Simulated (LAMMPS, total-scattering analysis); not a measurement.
**(Na0.80,Li0.20)Cl at several temperatures, unlabelled**

(Na0.80,Li0.20)Cl (Na 40.2, Li 9.8, Cl 50.0 atom %) was run from a melt by classical molecular dynamics (LAMMPS) with the Lennard-Jones and Coulomb ion parameters for SPC/E (Joung and Cheatham, J. Phys. Chem. B 112, 9020 (2008)), full charges, 1000 atoms, and sampled at 1000, 1400 and 1600 K. The totals are in Faber–Ziman form. Below 4 Å⁻¹ the partials are summed on the cell's own reciprocal vectors (from 0.18 Å⁻¹) and folded with a Gaussian of σ = 0.07 Å⁻¹; above it they are transforms of g(r) out to 16.0 Å, tapered over the last 40 %. X-rays take neutral-atom form factors, neutrons coherent lengths (Na 3.63, Li -1.93, Cl 9.5792 fm). Absorption by Li is ignored. G(r) = 4πrρ₀[g(r) − 1] carries the resolution of a Lorch-windowed transform up to 30 Å⁻¹. The patterns are simulated, not measured. These ion parameters were fitted for water; with full charges and no polarisation the melts tend to be sluggish and to freeze at too high a temperature.

neutron S(Q):

```
Q (Å⁻¹)      A      B     C
   1.00  -0.15  -0.03  0.03
   1.25  -0.03   0.12  0.20
   1.50   0.32   0.64  0.76
   1.75   1.54   1.39  1.31
   2.00   1.23   1.10  1.08
   2.25   1.07   1.02  1.02
   2.50   1.00   1.04  1.06
   2.75   1.00   1.06  1.08
   3.00   1.00   1.09  1.10
   3.25   1.12   1.09  1.07
   3.50   1.10   1.00  0.97
   3.75   0.90   0.88  0.90
   4.00   0.81   0.86  0.89
   4.25   0.87   0.91  0.94
   4.50   1.00   1.01  1.00
   4.75   1.11   1.08  1.07
   5.00   1.16   1.11  1.09
   5.25   1.10   1.07  1.07
   5.50   1.00   1.01  1.01
   5.75   0.93   0.96  0.97
   6.00   0.90   0.93  0.94
   6.25   0.92   0.95  0.95
   6.50   0.97   0.97  0.97
   6.75   1.02   1.01  1.00
   7.00   1.06   1.04  1.02
   7.25   1.06   1.04  1.04
   7.50   1.03   1.03  1.03
   7.75   1.00   1.01  1.01
   8.00   0.98   0.99  0.99
```

Maxima of the neutron G(r), r in Å (Å⁻²): A: 2.79 (0.7), 4.08 (0.8), 7.84 (0.3), 11.41 (0.2); B: 2.77 (0.5), 4.25 (0.5), 8.21 (0.2); C: 2.76 (0.4), 4.16 (0.4), 6.47 (-0.1), 8.15 (0.1).

**Question.** Match A to C with the temperatures and say which state each is in.

The highest of the first maxima of G(r) sinks as thermal motion grows: A 0.82, B 0.52, C 0.44. The oscillations beyond 6 Å have r.m.s. A 0.17, B 0.11, C 0.08 Å⁻².

| pattern | T (K) | state | density (g/cm³) | largest m.s.d. (Å²) | Q6 |
| --- | --- | --- | --- | --- | --- |
| A | 1000 | liquid | 1.422 | 19.98 | 0.02 |
| B | 1400 | liquid | 1.223 | 48.65 | 0.02 |
| C | 1600 | liquid | 1.137 | 80.19 | 0.02 |

Q6 is the global bond-order parameter: in a liquid or glass it falls as one over the root of the number of bonds (a few hundredths in 600 atoms, up to 0.15 in 64), and in a crystal it lies between about 0.1 and 0.65 by structure.

Measured cost of a run of the study that this comes from (LAMMPS, dynamics of 29125 steps in all, Na201Li49Cl250, 1000 atoms): 1.8 min on 1 thread of Arm Neoverse V1, shared host.

[Logs are printed without paths, hosts, clocks, repeated set-up lines and the standing remarks that a program may print on its own settings, such as how far it seeks lower states.]
